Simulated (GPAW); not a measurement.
# TiSe2 (P-3m1): the Ti L₃ absorption edge

What does one-electron theory with a core hole give for the Ti L₃ edge of TiSe2 (P-3m1)?

Method: X-ray absorption from dipole matrix elements to empty bands, plane-wave PAW LDA, in GPAW 26.7.0.

## Step 1: The starting structure

Symmetry: P-3m1, No. 164, trigonal system. The conventional cell has a = 3.536 Å, b = 3.536 Å, c = 6.004 Å, α = 90.00°, β = 90.00°, γ = 120.00°. Nearest to Se lie 3 Ti at 2.55 Å. Nearest to Ti lie 6 Se at 2.55 Å. Farther neighbours and most contacts between anions are not listed.

As a file:

```cif
data_structure
_symmetry_space_group_name_H-M 'P-3m1'
_symmetry_Int_Tables_number 164
_cell_length_a 3.5360
_cell_length_b 3.5360
_cell_length_c 6.0040
_cell_angle_alpha 90.000
_cell_angle_beta 90.000
_cell_angle_gamma 120.000
_cell_volume 65.01
loop_
_atom_site_label
_atom_site_type_symbol
_atom_site_symmetry_multiplicity
_atom_site_Wyckoff_symbol
_atom_site_fract_x
_atom_site_fract_y
_atom_site_fract_z
_atom_site_occupancy
Se1 Se 2 d 0.66667 0.33333 0.74480 1
Ti1 Ti 1 a 0.00000 0.00000 0.00000 1
```

## Step 2: Ground state of the crystal

The ground state comes first: it tells whether the system has a gap, which decides how the excited electron is treated.

Contents of scf.py:

```python
import numpy as np
from ase import Atoms
from ase.parallel import parprint, paropen
from gpaw import GPAW, PW, FermiDirac, Mixer, MixerDif, setup_paths
from gpaw.test import gen
setup_paths.insert(0, '.')
gen('Ti', name='nch2p', xcname='LDA', corehole=(2, 1, 0), write_xml=True)
from gpaw.mpi import world
world.barrier()

atoms = Atoms('Se2Ti',
    cell=[[3.536, 0, 0],
     [-1.768, 3.06226583, 0],
     [0, 0, 6.004]],
    scaled_positions=[[0.66666667, 0.33333333, 0.7448],
     [0.33333333, 0.66666667, 0.2552],
     [0, 0, 0]],
    pbc=True)
atoms.calc = calc = GPAW(legacy_gpaw=True, mode=PW(430, force_complex_dtype=True), xc='LDA', setups={2: 'nch2p'},
    kpts={'size': (8, 8, 4), 'gamma': True}, occupations=FermiDirac(0.05),
    charge=0, mixer=Mixer(0.1, 5, 50), maxiter=150,
    convergence={'density': 0.0001, 'eigenstates': 1e-6}, txt='scf.txt')
energy = atoms.get_potential_energy() + calc.get_reference_energy()
ef = calc.get_fermi_level()
out = dict(energy=energy, fermi=ef, forces=atoms.get_forces().tolist())
parprint(f'all-electron energy {energy:.4f} eV, Fermi level {ef:.4f} eV')
ev = np.array([[calc.get_eigenvalues(k, s) for k in range(len(calc.get_ibz_k_points()))] for s in range(calc.get_number_of_spins())])
out['homo'], out['lumo'], out['counts'] = ev[ev < ef].max(), ev[ev > ef].min(), sorted(set((ev < ef).sum((0, 2)).tolist()))
out['filled'] = (ev[:, 0] < ef).sum(1).tolist()
import json
with paropen('out.json', 'w') as f:
    json.dump(out, f)
```

On the command line:

```console
> OMP_NUM_THREADS=1 mpirun -n 4 gpaw python scf.py
```

Numbers of over 12 decimals in the logs are rounded to 6 here.

Log:

```text
Input parameters:
  convergence: {density: 0.0001,
                eigenstates: 1e-06}
  kpts: {gamma: True,
         size: (8, 8, 4)}
  maxiter: 150
  mixer: {backend: pulay,
          beta: 0.1,
          method: separate,
          nmaxold: 5,
          weight: 50}
  mode: {ecut: 430.0,
         force_complex_dtype: True,
         name: pw}
  occupations: {fixmagmom: False,
                name: fermi-dirac,
                width: 0.05}
  setups: {2: nch2p}

Initialize ...

[... PAW data sets ...]

Reference energy: -155208.296334  # eV

Spin-paired calculation

[... convergence settings ...]
Symmetries present (total): 8
  [... symmetry matrices ...]

256 k-points: 8 x 8 x 4 Monkhorst-Pack grid + [1/16,1/16,1/8]
50 k-points in the irreducible part of the Brillouin zone
       k-points in crystal coordinates                weights
   0:     0.00000000    0.00000000    0.00000000          1/256
   1:     0.00000000    0.00000000    0.25000000          2/256
   2:     0.00000000    0.00000000    0.50000000          1/256
   3:     0.12500000    0.00000000   -0.25000000          6/256
   4:     0.12500000    0.00000000    0.00000000          6/256
   5:     0.12500000    0.00000000    0.25000000          6/256
   6:     0.12500000    0.00000000    0.50000000          6/256
   7:     0.12500000    0.12500000    0.00000000          6/256
   8:     0.12500000    0.12500000    0.25000000          8/256
   9:     0.12500000    0.12500000    0.50000000          6/256
          ...
  49:     0.50000000    0.50000000    0.50000000          3/256

Wave functions: Plane wave expansion
  Cutoff energy: 430.000 eV
  Number of coefficients (min, max): 1287, 1335
  Pulay-stress correction: 0.000000 eV/Ang^3 (de/decut=0.000000)
  Using FFTW library
  Wavefunction extrapolation:
    Improved wavefunction reuse through dual PAW basis

Occupation numbers: Fermi-Dirac:
  width: 0.0500  # eV

Eigensolver
   Davidson(niter=2)

Densities:
  Coarse grid: 18*18*30 grid
  Fine grid: 36*36*60 grid
  Total Charge: 0.000000

Density mixing:
  Method: separate
  Backend: pulay
  Linear mixing parameter: 0.1
  old densities: 5
  Width of damping distribution: 1.1
  Damping of long wavelength oscillations: 50

[... Hamiltonian set-up ...]
Number of atoms: 3
Number of atomic orbitals: 21
Number of bands in calculation: 19
Number of valence electrons: 24
Bands to converge: occupied

... initialized

Initializing position-dependent things.

Density initialized from atomic densities
Creating initial wave functions:
  19 bands from LCAO basis set

            Se

         Se

       Ti

Atomic positions and initial magnetic moments

Positions:
   0 Se     1.768000    1.020755    4.471779    ( 0.0000,  0.0000,  0.0000)
   1 Se    -0.000000    2.041511    1.532221    ( 0.0000,  0.0000,  0.0000)
   2 Ti     0.000000    0.000000    0.000000    ( 0.0000,  0.0000,  0.0000)

Unit cell:
           periodic     x           y           z      points  spacing
  1. axis:    yes    3.536000    0.000000    0.000000    18     0.1701
  2. axis:    yes   -1.768000    3.062266    0.000000    18     0.1701
  3. axis:    yes    0.000000    0.000000    6.004000    30     0.2001

  Lengths:   3.536000   3.536000   6.004000
  Angles:   90.000000  90.000000 120.000000

Effective grid spacing dv^(1/3) = 0.1884

iter:   1   -19.536421
iter:   2   -19.340584   -2.03  -1.23
iter:   3   -19.223947   -2.47  -1.31
iter:   4   -19.151621   -2.13  -1.41
iter:   5   -19.183526   -2.38  -1.69
iter:   6   -19.152620   -2.65  -1.98
iter:   7   -19.152598   -3.74  -2.80
iter:   8   -19.152506c  -4.29  -2.85
iter:   9   -19.152383c  -5.00  -3.13
iter:  10   -19.152345c  -5.37  -3.48
iter:  11   -19.152360c  -5.36  -3.76
iter:  12   -19.152324c  -5.55  -3.44
iter:  13   -19.152339c  -6.88c -4.07c

Converged after 13 iterations.

Dipole moment: (-0.000000, 0.000000, -0.000000) |e|*Ang

Energy contributions relative to reference atoms: (reference = -155208.296334)

Kinetic:        +20.992560
Potential:      -22.398964
External:        +0.000000
XC:             -17.673880
Entropy (-ST):   -0.007778
Local:           -0.068166
SIC:             +0.000000
--------------------------
Free energy:    -19.156228
Extrapolated:   -19.152339

Showing only first 2 kpts
 Kpt  Band  Eigenvalues  Occupancy
  0    10      6.45876    0.00039
  0    11      6.48781    0.00022
  0    12      6.50379    0.00016
  0    13      6.54011    0.00008

  1    10      6.38756    0.00164
  1    11      6.41898    0.00087
  1    12      6.45874    0.00039
  1    13      6.48307    0.00024

Fermi level: 6.03225

No gap
No difference between direct/indirect transitions

Forces in eV/Ang:
  0 Se    0.00000    0.02131    0.23537
  1 Se    0.00000   -0.02131   -0.23537
  2 Ti    0.00000    0.00000    0.00000
Scalar-relativistic atomic LDA calculation for Ti (Titanium, Z=22)
Core hole in 2p state (2p occupation: 6.0)
600 radial gridpoints.
|------------------------------------------------|
|------------------------------------------------|
[... the atom generator's iteration count ...]

Energy contributions:
-------------------------
Kinetic:     +858.169401
XC:           -40.035523
Potential:  -1669.760805
-------------------------
Total:       -851.626927

state      eigenvalue         ekin         rmax
-----------------------------------------------
1s^2.0 :  -178.412898   235.142209        0.046
2s^2.0 :   -19.674824    40.676506        0.270
2p^6.0 :   -16.315972    39.591103        0.219
3s^2.0 :    -2.287902     8.427789        0.869
3p^6.0 :    -1.425558     7.161594        0.900
3d^2.0 :    -0.164024     3.704740        0.977
4s^2.0 :    -0.168799     0.875365        2.882
4p^0.0 :    -0.056429     0.465286        3.811
-----------------------------------------------
(units: Bohr and Hartree)

Generating PAW setup
Kinetic energy of the core from tauc = 793.509929
Cutoffs:
rc(s)=2.400
rc(p)=2.000
rc(d)=2.000
rc(vbar)=1.800
rc(comp)=2.300
rc(nct)=2.400

Kinetic energy of the core states: 789.184048
Charge: 0.0
Core electrons: 10.0
Valence electrons: 12.0
Pseudo-core charge: 0.000001
Shape function alpha=1.890
Pseudo-electron charge 6.382666
state    eigenvalue         norm
--------------------------------
3s(2) :    -2.287902     0.302066
4s(2) :    -0.168799     0.990650
3p(6) :    -1.425558     0.436626
4p(0) :    -0.056429     0.981035
3d(2) :    -0.164024     0.588737
*d    :     0.835976
--------------------------------

Diagonalizing with gridspacing h=0.050

state   all-electron     PAW
-------------------------------
3s:      -2.287902    -2.288205
3p:      -1.425558    -1.426242
3d:      -0.164024    -0.164519
*f:                    0.065395
-------------------------------
all-electron energy -155227.4487 eV, Fermi level 6.0322 eV
```

It took 8.7 s on 4 MPI ranks of Intel Xeon Platinum 8488C (Sapphire Rapids), shared host; peak memory 0.18 GiB; 33 s of CPU time.

The mesh shows no gap, so the system is treated as a metal and the core electron is put at the Fermi level (neutral cell).

## Step 3: Spectrum without a core hole, Ti atom 3

This cheap baseline ignores the attraction of the hole: it shows the absorber's empty states as they are in the ground state. The data set with a hole of occupation 0 only carries the core orbital.

The absorber has 6 Se at 2.55 Å (octahedral, site symmetry -3m).

Contents of xas.py:

```python
import numpy as np
from ase import Atoms
from ase.parallel import parprint, paropen
from gpaw import GPAW, PW, FermiDirac, Mixer, MixerDif, setup_paths
from gpaw.test import gen
setup_paths.insert(0, '.')
gen('Ti', name='nch2p', xcname='LDA', corehole=(2, 1, 0), write_xml=True)
from gpaw.mpi import world
world.barrier()

atoms = Atoms('Se2Ti',
    cell=[[3.536, 0, 0],
     [-1.768, 3.06226583, 0],
     [0, 0, 6.004]],
    scaled_positions=[[0.66666667, 0.33333333, 0.7448],
     [0.33333333, 0.66666667, 0.2552],
     [0, 0, 0]],
    pbc=True)
atoms.calc = calc = GPAW(legacy_gpaw=True, mode=PW(430, force_complex_dtype=True), xc='LDA', setups={2: 'nch2p'},
    kpts={'size': (11, 11, 6), 'gamma': True}, occupations=FermiDirac(0.1),
    charge=0, mixer=Mixer(0.1, 5, 50), maxiter=150,
    convergence={'density': 0.0001, 'eigenstates': 1e-6}, txt='scf.txt')
energy = atoms.get_potential_energy() + calc.get_reference_energy()
ef = calc.get_fermi_level()
out = dict(energy=energy, fermi=ef, forces=atoms.get_forces().tolist())
parprint(f'all-electron energy {energy:.4f} eV, Fermi level {ef:.4f} eV')
ev = np.array([[calc.get_eigenvalues(k, s) for k in range(len(calc.get_ibz_k_points()))] for s in range(calc.get_number_of_spins())])
out['homo'], out['lumo'], out['counts'] = ev[ev < ef].max(), ev[ev > ef].min(), sorted(set((ev < ef).sum((0, 2)).tolist()))
out['filled'] = (ev[:, 0] < ef).sum(1).tolist()

from ase.units import Ha
from gpaw.xas import dipole_matrix_elements
nb = int(calc.get_number_of_electrons() / 2) + 47
top, nb = nb, nb + 8 + nb // 12
nscf = calc.fixed_density(kpts={'size': (10, 10, 5), 'gamma': True}, nbands=nb,
    convergence={'bands': top, 'eigenstates': 5e-3}, maxiter=60, txt='nscf.txt')
cell = atoms.cell.array
ops = [cell.T @ U.T @ np.linalg.inv(cell.T) for U in nscf.wfs.kd.symmetry.op_scc]
E = np.arange(-25, 34, 0.1)
fwhm = np.interp(E, [4, 25], [0.9, 3.5])
Y, X, zero, highest = 0, 0, 1e9, 1e9
for spin in range(nscf.get_number_of_spins()):
    wfs = nscf.wfs
    mine = wfs.bd.get_slice()  # this rank's bands
    A = dipole_matrix_elements(wfs.setups[2])
    eps = np.zeros((wfs.kd.nibzkpts, nb))
    d = np.zeros((3, A.shape[1], wfs.kd.nibzkpts, nb), complex)
    for kpt in wfs.kpt_u:
        if kpt.s == spin and 2 in kpt.P_ani:
            eps[kpt.k, mine] = kpt.eps_n * Ha
            d[:, :, kpt.k, mine] = (kpt.weight * wfs.nspins / 2) ** 0.5 * np.inner(A, kpt.P_ani[2])
    world.sum(eps)
    world.sum(d)
    T = np.einsum('amkn,bmkn->abkn', d, d.conj()).real
    T = sum(np.einsum('ai,ijkn,bj->abkn', R, T, R) for R in ops) / len(ops)
    empty = eps > ef
    zero, highest = min(zero, eps[empty].min()), min(highest, eps[:, top - 1].min())
    lines = [(eps, T, empty)] if spin == 0 else lines + [(eps, T, empty)]
for eps, T, empty in lines:
    f = np.einsum('aakn->akn', T).reshape(3, -1)
    x = eps.ravel() - zero
    w = np.interp(x, E, fwhm) / 2.35482
    g = np.exp(-0.5 * ((E[:, None] - x) / w) ** 2) / (w * (2 * np.pi) ** 0.5)
    Y = Y + (f * empty.ravel()) @ g.T
    X = X + (f * ~empty.ravel()) @ g.T
out.update(E=E.round(2).tolist(), xas=Y.tolist(), xes=X.tolist(), zero=zero, valid=highest - zero, nk=len(eps), nb=nb)
for i in range(0, len(E), 10):
    parprint(f'{E[i]:7.2f}', *(f'{v:10.3e}' for v in Y[:, i]))
import json
with paropen('out.json', 'w') as f:
    json.dump(out, f)
```

On the command line:

```console
> OMP_NUM_THREADS=1 mpirun -n 4 gpaw python xas.py
```

Log:

```text
Input parameters:
  convergence: {density: 0.0001,
                eigenstates: 1e-06}
  kpts: {gamma: True,
         size: (11, 11, 6)}
  maxiter: 150
  mixer: {backend: pulay,
          beta: 0.1,
          method: separate,
          nmaxold: 5,
          weight: 50}
  mode: {ecut: 430.0,
         force_complex_dtype: True,
         name: pw}
  occupations: {fixmagmom: False,
                name: fermi-dirac,
[...]
*d    :     0.835976
--------------------------------

Diagonalizing with gridspacing h=0.050

state   all-electron     PAW
-------------------------------
3s:      -2.287902    -2.288205
3p:      -1.425558    -1.426242
3d:      -0.164024    -0.164519
*f:                    0.065395
-------------------------------
all-electron energy -155227.4536 eV, Fermi level 5.9821 eV
[...]
32.00  2.931e-04  3.041e-04  2.680e-04
  33.00  2.929e-04  3.037e-04  2.694e-04
[key lines of the parts left out:]
Converged after 14 iterations.
Dipole moment: (-0.000000, 0.000000, -0.000000) |e|*Ang
Free energy:    -19.172177
Fermi level: 5.98215
```

The job ended after 30 s (4 MPI ranks; peak memory 0.3 GiB; 2 min of CPU time).

The Ti L₃ spectrum, Ti atom 3, no core hole (energy from the lowest empty level; intensity scaled to a mean of 1 over the first 20 eV; polarised curves are means over the symmetry-equivalent atoms):

| E (eV) | isotropic | ε ⊥ c | ε ∥ c |
| --- | --- | --- | --- |
| -2.0 | 0.00 | 0.00 | 0.00 |
| -1.5 | 0.00 | 0.00 | 0.00 |
| -1.0 | 0.01 | 0.01 | 0.01 |
| -0.5 | 0.17 | 0.15 | 0.20 |
| 0.0 | 1.14 | 1.03 | 1.36 |
| 0.5 | 2.77 | 2.63 | 3.06 |
| 1.0 | 4.69 | 5.07 | 3.95 |
| 1.5 | 6.07 | 6.59 | 5.03 |
| 2.0 | 3.16 | 3.09 | 3.31 |
| 2.5 | 2.49 | 2.26 | 2.96 |
| 3.0 | 3.95 | 3.71 | 4.45 |
| 3.5 | 3.38 | 3.24 | 3.66 |
| 4.0 | 1.25 | 1.20 | 1.34 |
| 4.5 | 0.15 | 0.15 | 0.16 |
| 5.0 | 0.03 | 0.03 | 0.02 |
| 5.5 | 0.07 | 0.08 | 0.05 |
| 6.0 | 0.15 | 0.17 | 0.12 |
| 6.5 | 0.24 | 0.27 | 0.19 |
| 7.0 | 0.33 | 0.36 | 0.28 |
| 7.5 | 0.41 | 0.43 | 0.36 |
| 8.0 | 0.46 | 0.49 | 0.40 |
| 8.5 | 0.55 | 0.59 | 0.48 |
| 9.0 | 0.63 | 0.66 | 0.57 |
| 9.5 | 0.60 | 0.61 | 0.59 |
| 10.0 | 0.52 | 0.50 | 0.55 |
| 10.5 | 0.46 | 0.44 | 0.51 |
| 11.0 | 0.45 | 0.43 | 0.49 |
| 11.5 | 0.46 | 0.44 | 0.48 |
| 12.0 | 0.44 | 0.43 | 0.45 |
| 12.5 | 0.40 | 0.40 | 0.39 |
| 13.0 | 0.35 | 0.36 | 0.34 |
| 13.5 | 0.32 | 0.33 | 0.29 |
| 14.0 | 0.30 | 0.32 | 0.28 |
| 14.5 | 0.30 | 0.31 | 0.29 |
| 15.0 | 0.32 | 0.32 | 0.32 |
| 15.5 | 0.34 | 0.34 | 0.35 |
| 16.0 | 0.36 | 0.36 | 0.38 |
| 16.5 | 0.38 | 0.37 | 0.39 |
| 17.0 | 0.38 | 0.38 | 0.39 |
| 17.5 | 0.38 | 0.38 | 0.39 |
| 18.0 | 0.38 | 0.38 | 0.37 |
| 18.5 | 0.37 | 0.38 | 0.37 |
| 19.0 | 0.37 | 0.38 | 0.37 |
| 19.5 | 0.38 | 0.38 | 0.37 |
| 20.0 | 0.38 | 0.38 | 0.38 |
| 20.5 | 0.38 | 0.38 | 0.38 |
| 21.0 | 0.37 | 0.37 | 0.38 |
| 21.5 | 0.36 | 0.35 | 0.37 |
| 22.0 | 0.35 | 0.34 | 0.36 |
| 22.5 | 0.34 | 0.34 | 0.35 |
| 23.0 | 0.34 | 0.33 | 0.34 |
| 23.5 | 0.34 | 0.33 | 0.34 |
| 24.0 | 0.34 | 0.34 | 0.34 |
| 24.5 | 0.34 | 0.34 | 0.34 |
| 25.0 | 0.35 | 0.35 | 0.35 |
| 25.5 | 0.35 | 0.36 | 0.35 |
| 26.0 | 0.36 | 0.36 | 0.36 |
| 26.5 | 0.36 | 0.36 | 0.36 |
| 27.0 | 0.36 | 0.36 | 0.37 |
| 27.5 | 0.36 | 0.36 | 0.37 |
| 28.0 | 0.36 | 0.36 | 0.37 |
| 28.5 | 0.36 | 0.36 | 0.37 |
| 29.0 | 0.36 | 0.36 | 0.36 |
| 29.5 | 0.36 | 0.37 | 0.36 |
| 30.0 | 0.37 | 0.37 | 0.36 |
| 30.5 | 0.37 | 0.37 | 0.36 |
| 31.0 | 0.37 | 0.38 | 0.35 |
| 31.5 | 0.37 | 0.38 | 0.35 |
| 32.0 | 0.37 | 0.39 | 0.35 |

Main maxima below 30 eV (height): 1.4 eV (6.16), 3.1 eV (4.06) and 9.1 eV (0.63). At an L edge the dipole rule selects empty d (and weakly s) states on the absorber, and the strong line at the onset measures the empty part of its d band. 2p–3d multiplets, which reshape such L edges, aren't in a one-electron spectrum.

The same matrix elements for filled bands give the Ti L₃ emission of Ti atom 3 (ground-state approximation; energy from the lowest empty level, largest value 1):

| E (eV) | emission |
| --- | --- |
| -24.00 | 0.00 |
| -23.25 | 0.00 |
| -22.50 | 0.00 |
| -21.75 | 0.00 |
| -21.00 | 0.00 |
| -20.25 | 0.00 |
| -19.50 | 0.00 |
| -18.75 | 0.00 |
| -18.00 | 0.00 |
| -17.25 | 0.00 |
| -16.50 | 0.00 |
| -15.75 | 0.00 |
| -15.00 | 0.00 |
| -14.25 | 0.00 |
| -13.50 | 0.01 |
| -12.75 | 0.02 |
| -12.00 | 0.02 |
| -11.25 | 0.00 |
| -10.50 | 0.00 |
| -9.75 | 0.00 |
| -9.00 | 0.00 |
| -8.25 | 0.00 |
| -7.50 | 0.00 |
| -6.75 | 0.00 |
| -6.00 | 0.00 |
| -5.25 | 0.05 |
| -4.50 | 0.18 |
| -3.75 | 0.21 |
| -3.00 | 0.52 |
| -2.25 | 0.98 |
| -1.50 | 0.46 |
| -0.75 | 0.27 |
| 0.00 | 0.12 |
| 0.75 | 0.01 |
| 1.50 | 0.00 |
| 2.25 | 0.00 |
| 3.00 | 0.00 |

Emission maxima: -2.4 eV (1.00).

## Step 4: Reference energy of the supercell

The photon energy needs a difference of total energies, so the cell and mesh of the coming hole run are first run without a hole.

Changes to scf.py since step 2:

```diff
@@ -10,12 +10,18 @@
 
-atoms = Atoms('Se2Ti',
-    cell=[[3.536, 0, 0],
-     [-1.768, 3.06226583, 0],
-     [0, 0, 6.004]],
-    scaled_positions=[[0.66666667, 0.33333333, 0.7448],
-     [0.33333333, 0.66666667, 0.2552],
-     [0, 0, 0]],
+atoms = Atoms('Se6Ti3',
+    cell=[[0, 0, -6.004],
+     [5.304, -3.06226583, 0],
+     [-5.304, -3.06226583, 0]],
+    scaled_positions=[[0.2552, 0, 0.66666667],
+     [0.2552, 0.66666667, 0],
+     [0.2552, 0.33333333, 0.33333333],
+     [0.7448, 0.66666667, 0.66666667],
+     [0.7448, 0.33333333, 0],
+     [0.7448, 0, 0.33333333],
+     [0, 0, 0],
+     [0, 0.66666667, 0.33333333],
+     [0, 0.33333333, 0.66666667]],
     pbc=True)
-atoms.calc = calc = GPAW(legacy_gpaw=True, mode=PW(430, force_complex_dtype=True), xc='LDA', setups={2: 'nch2p'},
-    kpts={'size': (8, 8, 4), 'gamma': True}, occupations=FermiDirac(0.05),
+atoms.calc = calc = GPAW(legacy_gpaw=True, mode=PW(430, force_complex_dtype=True), xc='LDA', setups={6: 'nch2p'},
+    kpts={'size': (4, 5, 5), 'gamma': True}, occupations=FermiDirac(0.1),
     charge=0, mixer=Mixer(0.1, 5, 50), maxiter=150,
```

On the command line:

```console
> OMP_NUM_THREADS=1 mpirun -n 4 gpaw python scf.py
```

Log:

```text
Input parameters:
  convergence: {density: 0.0001,
                eigenstates: 1e-06}
  kpts: {gamma: True,
         size: (4, 5, 5)}
  maxiter: 150
  mixer: {backend: pulay,
          beta: 0.1,
          method: separate,
          nmaxold: 5,
          weight: 50}
  mode: {ecut: 430.0,
         force_complex_dtype: True,
         name: pw}
  occupations: {fixmagmom: False,
                name: fermi-dirac,
[...]
4s(2) :    -0.168799     0.990650
3p(6) :    -1.425558     0.436626
4p(0) :    -0.056429     0.981035
3d(2) :    -0.164024     0.588737
*d    :     0.835976
--------------------------------

Diagonalizing with gridspacing h=0.050

state   all-electron     PAW
-------------------------------
3s:      -2.287902    -2.288205
3p:      -1.425558    -1.426242
3d:      -0.164024    -0.164519
*f:                    0.065395
-------------------------------
all-electron energy -465682.3212 eV, Fermi level 6.0016 eV
[key lines of the parts left out:]
Converged after 20 iterations.
Dipole moment: (-0.000000, 0.000000, 0.000000) |e|*Ang
Free energy:    -57.473521
Fermi level: 6.00164
```

Elapsed: 45 s, on 4 MPI ranks; peak memory 0.27 GiB; 2.9 min of CPU time.

Reference energy: -465682.321 eV with the cores included.

[end of part 1 of 2]

[Banner, clock and machine lines of the logs are left out without a mark of their own.]

[Logs are printed without paths, hosts, clocks, repeated set-up lines and the standing remarks that a program may print on its own settings, such as how far it seeks lower states.]

[Hosts, paths, dates, database ids (printed as entryN), source tags and the programs' standing remarks are cut or masked in the printed files.]

[Lists of maxima count a maximum above −3 eV only where it reaches 4 % of the highest in the window and stands out from its surroundings by 2 % of it (1.5 % where it reaches 55 %); shoulders and weaker maxima are passed over, and of the rest the first, up to two pre-edge ones and the few strongest are named.]
